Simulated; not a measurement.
# Charge state −1 of Sn_N in AlGaN2 (P3m1)

One charge state (−1) of a substitutional impurity in AlGaN2 (P3m1), run in a cell of 32 host atoms with 1 N taken out and 1 Sn put in.

Method: plane-wave PAW DFT, PBEsol; relaxation and single points of a defect supercell at fixed charge in a uniform background.

Report form: the programs' logs are mostly left out.

**1. The structure**

The cell holds 32 atoms: 8 Al, 8 Ga, 15 N and 1 Sn. Its edges and angles: a = 6.293 Å, b = 6.293 Å, c = 10.193 Å, α = 90.0°, β = 90.0°, γ = 120.0°. It derives from AlGaN2 (space group P3m1). Nearest the centre at fractional (0.500, 0.500, 0.314): Sn28 at 0.00 Å, Al25 at 1.90 Å, Ga10 at 1.93 Å, Ga26 at 1.93 Å, Ga2 at 1.93 Å, N15 at 3.07 Å, N31 at 3.07 Å, N7 at 3.07 Å. The cell carries charge −1.

Coordinates:

```xyz
32
Lattice="6.2932 0.0000 0.0000 -3.1466 5.4501 0.0000 0.0000 0.0000 10.1928" Properties=species:S:1:pos:R:3 pbc="T T T"
Al    0.0000    0.0000    5.0940
Ga    1.5733    0.9083    2.5340
N     1.5733    0.9083    0.5735
N     0.0000    0.0000    3.1961
Al    0.0000    0.0000   10.1904
Ga    1.5733    0.9083    7.6304
N     1.5733    0.9083    5.6699
N     0.0000    0.0000    8.2925
Al   -1.5733    2.7250    5.0940
Ga    0.0000    3.6334    2.5340
N     0.0000    3.6334    0.5735
N    -1.5733    2.7250    3.1961
Al   -1.5733    2.7250   10.1904
Ga    0.0000    3.6334    7.6304
N     0.0000    3.6334    5.6699
N    -1.5733    2.7250    8.2925
Al    3.1466    0.0000    5.0940
Ga    4.7199    0.9083    2.5340
N     4.7199    0.9083    0.5735
N     3.1466    0.0000    3.1961
Al    3.1466    0.0000   10.1904
Ga    4.7199    0.9083    7.6304
N     4.7199    0.9083    5.6699
N     3.1466    0.0000    8.2925
Al    1.5733    2.7250    5.0940
Ga    3.1466    3.6334    2.5340
N     3.1466    3.6334    0.5735
Sn    1.5733    2.7250    3.1961
Al    1.5733    2.7250   10.1904
Ga    3.1466    3.6334    7.6304
N     3.1466    3.6334    5.6699
N     1.5733    2.7250    8.2925
```

Known beforehand: the electronic dielectric constant, (5.11, 5.11, 5.28), and the static one, (9.10, 9.10, 10.27), computed on the host (DFPT, PBEsol).

The cell's shortest repeat is 6.3 Å.

**2. Relaxing the atoms, PBEsol**

The atoms start from small random displacements, which break the site symmetry. Forces are taken on a 2×2×2 shifted mesh. The cell holds 1 electron more than the neutral one, with a uniform background that keeps it neutral on the whole.

File qm1.relax/input.yaml:

```yaml
crystal:
  lattice:
    - [3.14660603, 0.0, 0.0]
    - [-1.57330301, 2.72504075, 0.0]
    - [0.0, 0.0, 5.09640769]
  atoms:
    - { symbol: Al, position: [0.0, 0.0, 0.99952637] }
    - { symbol: Ga, position: [0.66666667, 0.33333333, 0.49720556] }
    - { symbol: "N", position: [0.66666667, 0.33333333, 0.11253639] }
    - { symbol: "N", position: [0.0, 0.0, 0.62713169] }
  supercell: [2, 2, 2]
  defects: [{ substitution: { at: 27, symbol: Sn } }]
total_charge: -1
basis:
  ecutwfc: 420
  xc_grid: 2
hamiltonian:
  xc: pbesol
  pseudopotentials: { kind: paw, paw: { folder: soft_1 }, xc_functional: pbe }
kpoints:
  mp_grid: { grid: [2, 2, 2], shift: [0.5, 0.5, 0.5] }
scf:
  occupations: { method: fixed }
  max_iter: 100
output:
  forces: true
  charged_corrections: { epsilon: [5.11, 5.11, 5.28], static_epsilon: [9.1, 9.1, 10.27] }
relax:
  f_tol: 0.01
  max_steps: 80
  random_displacement: { seed: 7561 }
checkpoint:
  write: "../qm1.relax.run"
  compress: false
  write_wavefunctions: true
  write_every: 100000
```

On the command line:

```console
dft run input.yaml --threads 4 --pin off --max-ram 15073MiB --backend cpu --events-out ev --progress --plain --runs-dir out
```

The job ended after 31 s (4 threads of Intel Xeon Platinum 8375C at 2.90GHz (Ice Lake), shared host; peak memory 1.4 GiB; 1.9 min of CPU time).

Relaxation path:

```tsv
step	energy less that of the first step (eV)	largest force component (eV/Å)
1	0.0000	13.5130
2	-6.4511	4.5910
3	-8.7765	2.0244
4	-9.1501	1.0327
5	-9.1831	0.4144
6	-9.1873	0.1326
7	-9.1894	0.0348
8	-9.1895	0.0088
```

The atoms that moved most (Å, from the sites as typed, ahead of the random displacement, the mean shift of all atoms taken out):

```tsv
atom	dx	dy	dz	length
Al25	-0.002	0.002	0.667	0.667
Ga2	-0.005	-0.171	-0.207	0.269
Ga26	0.143	0.085	-0.207	0.265
Ga10	-0.135	0.079	-0.209	0.260
Sn28	0.005	-0.007	0.250	0.250
N11	-0.046	0.027	-0.195	0.202
N27	0.043	0.028	-0.194	0.200
N3	-0.002	-0.051	-0.194	0.200
```

Final coordinates:

```xyz
32
Lattice="6.2932 0.0000 0.0000 -3.1466 5.4501 0.0000 0.0000 0.0000 10.1928" Properties=species:S:1:pos:R:3 pbc="T T T"
Al    0.0269   -0.0099    5.0602
Ga    1.5661    0.7443    2.3238
N     1.5687    0.8637    0.3770
N     0.0175   -0.0081    3.1558
Al   -0.0411    0.0291   10.1308
Ga    1.5722    0.8397    7.7342
N     1.5697    0.8292    5.8358
N    -0.0629    0.0419    8.2894
Al   -1.5749    2.7656    5.0575
Ga   -0.1369    3.7188    2.3224
N    -0.0480    3.6669    0.3761
N    -1.5725    2.7604    3.1538
Al   -1.5760    2.6891   10.1332
Ga   -0.0659    3.6773    7.7363
N    -0.0808    3.6861    5.8386
N    -1.5744    2.6615    8.2909
Al    3.1157   -0.0098    5.0578
Ga    4.7145    0.9170    2.5758
N     4.7162    0.9162    0.5903
N     3.1214   -0.0095    3.1542
Al    3.1814    0.0289   10.1332
Ga    4.7183    0.9151    7.5134
N     4.7166    0.9162    5.5841
N     3.2061    0.0415    8.2910
Al    1.5685    2.7340    5.7580
Ga    3.2868    3.7249    2.3241
N     3.1875    3.6679    0.3770
Sn    1.5763    2.7249    3.4432
Al    1.5713    2.7316   10.2144
Ga    3.2105    3.6771    7.7341
N     3.2184    3.6847    5.8354
N     1.5726    2.7310    8.2298
```

The largest force component ends at 0.0088 eV/Å, within the tolerance of 0.01 eV/Å. The energy fell by 9.19 eV, counted from the randomly displaced start.

Neighbours of Sn28 at the end:

```tsv
atom	distance (Å)
Ga2	2.275
Ga26	2.276
Ga10	2.276
Al25	2.315
N7	3.053
N31	3.056
N15	3.067
N20	3.154
N12	3.158
N4	3.159
```

**3. Single point**

This run also reports how far each state near the gap is spread.

File qm1.point/input.yaml:

```yaml
crystal:
  checkpoint: "../qm1.relax.run"
  host: checkpoint
total_charge: -1
basis:
  ecutwfc: 420
  xc_grid: 2
hamiltonian:
  xc: pbesol
  pseudopotentials: { kind: paw, paw: { folder: soft_1 }, xc_functional: pbe }
kpoints:
  mp_grid: { grid: [2, 2, 2], shift: [0.5, 0.5, 0.5] }
scf:
  occupations: { method: fixed }
  max_iter: 100
output:
  forces: true
  eigenvalues: true
  charged_corrections:
    epsilon: [5.11, 5.11, 5.28]
    static_epsilon: [9.1, 9.1, 10.27]
    defect_position: [0.5, 0.5, 0.313566]
  eigenstates: { localisation: true }
  populations: true
  band_densities: [{ bands: [v1, v1] }, { bands: [c1, c1] }]
  write_density: true
  write_potential: true
  volumetric_format: npy
checkpoint:
  read: "../qm1.relax.run"
  write: "../qm1.point.run"
  compress: false
  write_wavefunctions: false
  write_every: 100000
```

It took 4.3 s on 4 threads; peak memory 1.2 GiB.

States next to the filling edge at the first k-point, on the run's own zero (eigenstates.tsv). The participation number counts the atoms that a state is spread over, of 32; bands count from 0.

```tsv
spin	band	energy (eV)	occupation	participation	largest share on	share
both	103	8.234	2.00	12.0	N15	0.19
both	104	8.366	2.00	12.0	N4	0.22
both	105	8.430	2.00	17.2	N4	0.12
both	106	10.471	2.00	7.5	Sn28	0.28
both	107	10.859	2.00	9.2	Sn28	0.27
both	108	11.496	2.00	6.8	Sn28	0.28
both	109	13.435	0.00	15.0	Ga2	0.11
both	110	14.078	0.00	23.5	Al9	0.08
both	111	14.365	0.00	27.0	Ga22	0.07
both	112	14.462	0.00	27.8	Ga30	0.06
both	113	14.785	0.00	25.7	N32	0.08
```

Under PBEsol at the first k-point of a 2×2×2 shifted mesh, the highest filled state is spread over 7 of 32 atoms, and the lowest empty one, 1.94 eV above it, is spread over 15 of 32 atoms.

Löwdin populations of the atoms near the centre, and their excess over far atoms of the same element, which can also hold differences between inequivalent host sites (the log counts sites from 0):

```tsv
atom	distance from the centre (Å)	electrons	excess
Sn28	0.25	14.118	-
Ga10	2.16	12.584	0.333
Ga2	2.16	12.582	0.330
Ga26	2.17	12.581	0.330
Al25	2.56	2.133	0.197
N20	3.14	5.828	-0.046
N4	3.15	5.822	-0.052
N12	3.15	5.828	-0.046
```

Smooth density of the highest filled band in the ac plane at fractional y = 0.500, through the centre, with atoms of Al and N and Sn within 0.45 Å of it.

Ten steps, logarithmic in the rise over the least value, from '_' (0.00 Å⁻³) to '@' (0.22 Å⁻³), each cell a mean:
```
__________________________________
__________________________________
__________________________________
....__________________________....
::::__________________________..::
..______________________________..
__________________________________
__________________________________
__________________________________
________..____________....________
__________..____________..________
________........____....__________
__....::::------__..----::....____
__..::--==++++==__::==++==--::..__
::------++****++====++**++==------
**##++==**##****####**##**++==**##
%%@@**==**####++**++**####++++##@@
****====**####++::--**####++==++##
::::--==******==..--++****++--::::
__..::--==++==--....==++++==--..__
____..::::--::..____::::::::..____
__________________________________
________....____________..________
__________..______________________
```
Columns run along a (6.3 Å), rows up along c (10.2 Å). Atoms in or near the plane, at fractional coordinates: Al at (0.00, 0.50), N at (0.00, 0.31), Al at (0.00, 0.99), N at (0.99, 0.81), Al at (0.50, 0.56), Sn at (0.50, 0.34), Al at (0.50, 0.00), N at (0.50, 0.81).

Smooth density of the lowest empty band in the ac plane at fractional y = 0.500, through the centre, with atoms of Al and N and Sn within 0.45 Å of it.

Values in units of 1e-2 Å⁻³, 13 rows by 16 columns, each cell a mean:
```
0.0 0.1 0.2 0.5 0.9 1.4 1.2 0.5 0.2 0.7 1.1 0.9 0.6 0.3 0.1 0.0
1.0 0.4 0.2 0.4 0.6 0.4 0.4 1.3 1.7 0.8 0.3 0.4 0.4 0.2 0.2 0.7
2.2 1.1 0.1 0.2 0.3 0.2 1.3 4.9 5.7 3.4 0.5 0.2 0.3 0.1 0.5 2.0
0.2 0.1 0.1 0.2 0.3 0.3 0.3 0.4 0.5 0.5 0.4 0.5 0.4 0.2 0.1 0.2
0.0 0.0 0.0 0.1 0.1 0.2 0.4 0.5 0.6 0.6 0.4 0.2 0.1 0.1 0.1 0.0
0.0 0.1 0.0 0.0 0.0 0.0 0.1 0.0 0.1 0.1 0.1 0.0 0.0 0.0 0.0 0.0
0.2 0.2 0.3 0.1 0.1 0.0 0.1 0.1 0.1 0.1 0.1 0.1 0.1 0.1 0.2 0.2
1.0 0.8 0.4 0.2 0.1 0.1 0.1 0.1 0.1 0.1 0.1 0.1 0.1 0.2 0.5 0.8
3.9 1.8 0.4 0.1 0.1 0.1 0.1 0.2 0.2 0.1 0.1 0.1 0.1 0.2 0.9 2.5
9.9 3.5 0.5 0.1 0.1 0.2 0.1 0.1 0.1 0.1 0.1 0.1 0.1 0.2 1.4 6.5
0.3 0.3 0.2 0.1 0.1 0.1 0.1 0.1 0.1 0.1 0.1 0.1 0.2 0.3 0.3 0.3
0.6 0.4 0.1 0.1 0.1 0.0 0.0 0.1 0.1 0.1 0.0 0.0 0.1 0.1 0.2 0.5
0.1 0.1 0.0 0.1 0.2 0.5 0.5 0.2 0.1 0.3 0.5 0.3 0.1 0.0 0.0 0.1
```
Columns run along a (6.3 Å), rows up along c (10.2 Å). Atoms in or near the plane, at fractional coordinates: Al at (0.00, 0.50), N at (0.00, 0.31), Al at (0.00, 0.99), N at (0.99, 0.81), Al at (0.50, 0.56), Sn at (0.50, 0.34), Al at (0.50, 0.00), N at (0.50, 0.81).

Electrostatic potential energy in the ac plane at fractional y = 0.500, through the centre, with atoms of Al and N and Sn within 0.45 Å of it. With pseudopotentials it is smooth inside the atoms' cores, unlike the true potential.

Values in eV, 13 rows by 16 columns, each cell a mean:
```
  5  -2   3  10  11   8  -2   0   2  -3   3  10  11   8  -2   2
-12   0  10  11  11  11   8  -5  -8   2  11  12  11  11   7  -8
-27 -16   7   5   4   8  -1 -27 -28 -17   7   6   4   6  -1 -25
  7  10   9   5   4   7   9   5   3   8   9   5   4   7  10   8
 11  11  12  12  11   9   3  -1  -1   0   7  10  11  12  12  11
  0   0   7  11  11   6  -5   9  12   0   0  10  12  10   3  -1
 12   0  -1  10  13  11   3  -1   0   0   8  12  12   6  -5   8
 -1   2   9  13  13  10  -2  -8  -7  -7   5  12  13  11   5   0
-25 -11  11  13  12   3 -15   9  13  -4 -10   9  13  13   3 -21
-14  -3   9   7   7   7  -2  -7  -7  -6   4   8   6   8   6 -11
 12  11   9   7   8  11  12  12  12  12  12   9   7   8  10  12
  4   7  10  12  12  11   8   4   3   6  10  12  12  11   9   5
  6  -2   2  10  11   6  -4   5   8  -2   1   9  11   7  -3   3
```
Columns run along a (6.3 Å; values clipped at the 3rd and 97th percentile), rows up along c (10.2 Å). Atoms in or near the plane, at fractional coordinates: Al at (0.00, 0.50), N at (0.00, 0.31), Al at (0.00, 0.99), N at (0.99, 0.81), Al at (0.50, 0.56), Sn at (0.50, 0.34), Al at (0.50, 0.00), N at (0.50, 0.81).

**4. Single point**

File qm1.s1/input.yaml:

```yaml
crystal:
  checkpoint: "../qm1.relax.run"
  host: checkpoint
total_charge: -1
basis:
  ecutwfc: 420
  xc_grid: 2
  ecutrho_ratio: 6
hamiltonian:
  xc: pbesol
  pseudopotentials: { kind: paw, paw: { folder: soft_1 }, xc_functional: pbe }
kpoints:
  mp_grid: { grid: [2, 2, 2], shift: [0.5, 0.5, 0.5] }
scf:
  occupations: { method: fixed }
  max_iter: 100
output:
  forces: true
  eigenvalues: true
  charged_corrections:
    epsilon: [5.11, 5.11, 5.28]
    static_epsilon: [9.1, 9.1, 10.27]
    defect_position: [0.5, 0.5, 0.313566]
checkpoint:
  write: "../qm1.s1.run"
  compress: false
  write_wavefunctions: false
  write_every: 100000
```

Wall time 8.4 s (4 threads); peak memory 1.4 GiB.

**5. Single point**

qm1.s2/input.yaml, as its differences from qm1.s1/input.yaml of step 4:

```diff
@@ -7,3 +7,2 @@
   xc_grid: 2
-  ecutrho_ratio: 6
 hamiltonian:
@@ -16,2 +15,3 @@
   max_iter: 100
+  convergence: { dr2_threshold: 0.0001 }
 output:
@@ -24,3 +24,3 @@
 checkpoint:
-  write: "../qm1.s1.run"
+  write: "../qm1.s2.run"
   compress: false
```

The job ended after 7.4 s (4 threads; peak memory 1.2 GiB; 27 s of CPU time).

**6. Single point**

qm1.s4/input.yaml, as its differences from qm1.s2/input.yaml of step 5:

```diff
@@ -7,2 +7,3 @@
   xc_grid: 2
+  ecutrho_ratio: 9
 hamiltonian:
@@ -15,3 +16,2 @@
   max_iter: 100
-  convergence: { dr2_threshold: 0.0001 }
 output:
@@ -24,3 +24,3 @@
 checkpoint:
-  write: "../qm1.s2.run"
+  write: "../qm1.s4.run"
   compress: false
```

Run time: 8.1 s. Hardware: 4 threads; peak memory 1.5 GiB.

**7. Single point on the relaxed structure**

qm1.s5/input.yaml, as its differences from qm1.s4/input.yaml of step 6:

```diff
@@ -7,3 +7,3 @@
   xc_grid: 2
-  ecutrho_ratio: 9
+  precision: f64
 hamiltonian:
@@ -24,3 +24,3 @@
 checkpoint:
-  write: "../qm1.s4.run"
+  write: "../qm1.s5.run"
   compress: false
```

Elapsed: 11 s, on 4 threads; peak memory 1 GiB.

**8. A series in smearing width**

qm1.s0/input.yaml, as its differences from qm1.s5/input.yaml of step 7:

```diff
@@ -7,3 +7,2 @@
   xc_grid: 2
-  precision: f64
 hamiltonian:
@@ -14,3 +13,3 @@
 scf:
-  occupations: { method: fixed }
+  occupations: { method: fermi_dirac, width: 0.2 }
   max_iter: 100
@@ -24,3 +23,3 @@
 checkpoint:
-  write: "../qm1.s5.run"
+  write: "../qm1.s0.run"
   compress: false
```

Single points on the same structure, on Intel Xeon Platinum 8375C at 2.90GHz (Ice Lake), shared host:

```tsv
setting	threads	energy less the last (eV)	largest force (eV/Å)	SCF cycles	time	peak memory (GiB)
0.2	4	-0.0811	0.373	10	7.9 s	1.3
0.05	4	0.0000	0.013	10	7.4 s	1.2
```

From the caveats of place-levels on the PBEsol run of this state at a 2×2×2 shifted mesh, each cut to its opening words:

- charge −1: it parts from the run at its places by a charge that spreads by about 1.2 Å along one vector (0.9 Å or more is wide), by its potential at epsilon [5.11, 5.11, [...]
- charge −1: a band-filling correction moves a carrier to the host's band edge, which changes its energy by -0.073 eV
- charge −1: the far atoms show a dipole or second moment of the defect's charge, for which the correction takes or leaves out 0.14 eV: further moments aren't read, and the [...]
- charge −1: its displacements don't fall off away from the defect: farther atoms stand 0.049 Å off the host's places

**9. Summary of results**

```yaml
charge: −1
total_moment: none, the run has no spin polarisation
energy_gained_in_the_first_finished_relaxation_of_this_state_as_set_up: 9.19 eV, from the randomly displaced start
largest_displacement_from_the_ideal_sites: 0.67 Å
neighbours_of_sn28: Ga 2.28, Ga 2.28, Ga 2.28, Al 2.31, N 3.05, N 3.06, N 3.07 Å
move_of_sn28_off_its_site: 0.25 Å
highest_filled_state_at_the_first_k_point: spread over 7 of 32 atoms
lowest_empty_state_at_the_first_k_point: 1.94 eV above it, spread over 15 of 32 atoms
```

**Reading.** At charge −1 the cell relaxes by 9.19 eV from its start (a figure that depends in part on that start) in its first finished relaxation; after the last one (PBEsol) atoms stand up to 0.67 Å from the ideal sites; at the first k-point the highest filled state is spread over 7 of 32 atoms and the lowest empty one lies 1.94 eV above it. place-levels (PBEsol) holds charge −1 at 0 μB (lowest) and 2 μB (0.45 eV over the lowest), and puts (0/−1) at 2.82 eV (with band filling) above the valence top, with a gap of 2.82 eV. The energy fell by 9.189 eV from the randomly displaced start; against the sites as typed, Al25 ends farthest off, by 0.67 Å, once the mean shift is taken out. Against a neutral run at the same places, place-levels reads the difference in charge as wide (1.23 Å where it is widest against the cell, wide from 0.94 Å); the carrier so read can be that of either run. Under PBEsol at a 2×2×2 shifted mesh, the place-levels run that reads this state adds a band-filling term of -0.07 eV, which it does where it finds carriers beyond a band edge of the host. Under PBEsol at a 2×2×2 shifted mesh, the place-levels run that reads this state adds a band-filling term of -0.08 eV, which it does where it finds carriers beyond a band edge of the host. Limits: the images are only 6.3 Å apart; PBEsol makes the gap too small and tends to spread out bound carriers; spin–orbit coupling, which can matter with heavy atoms, is left out.

[Logs are printed without paths, hosts, clocks, repeated set-up lines and the standing remarks that a program may print on its own settings, such as how far it seeks lower states.]

[Hosts, paths, dates, database ids (printed as entryN), source tags and the programs' standing remarks are cut or masked in the printed files.]

[A defect's name tells the site on which it was built; relaxed atoms can leave that site.]

[For some hosts the program warned that the k-mesh of the response run may be too coarse for force constants and the static dielectric constant; such warnings are not shown here.]
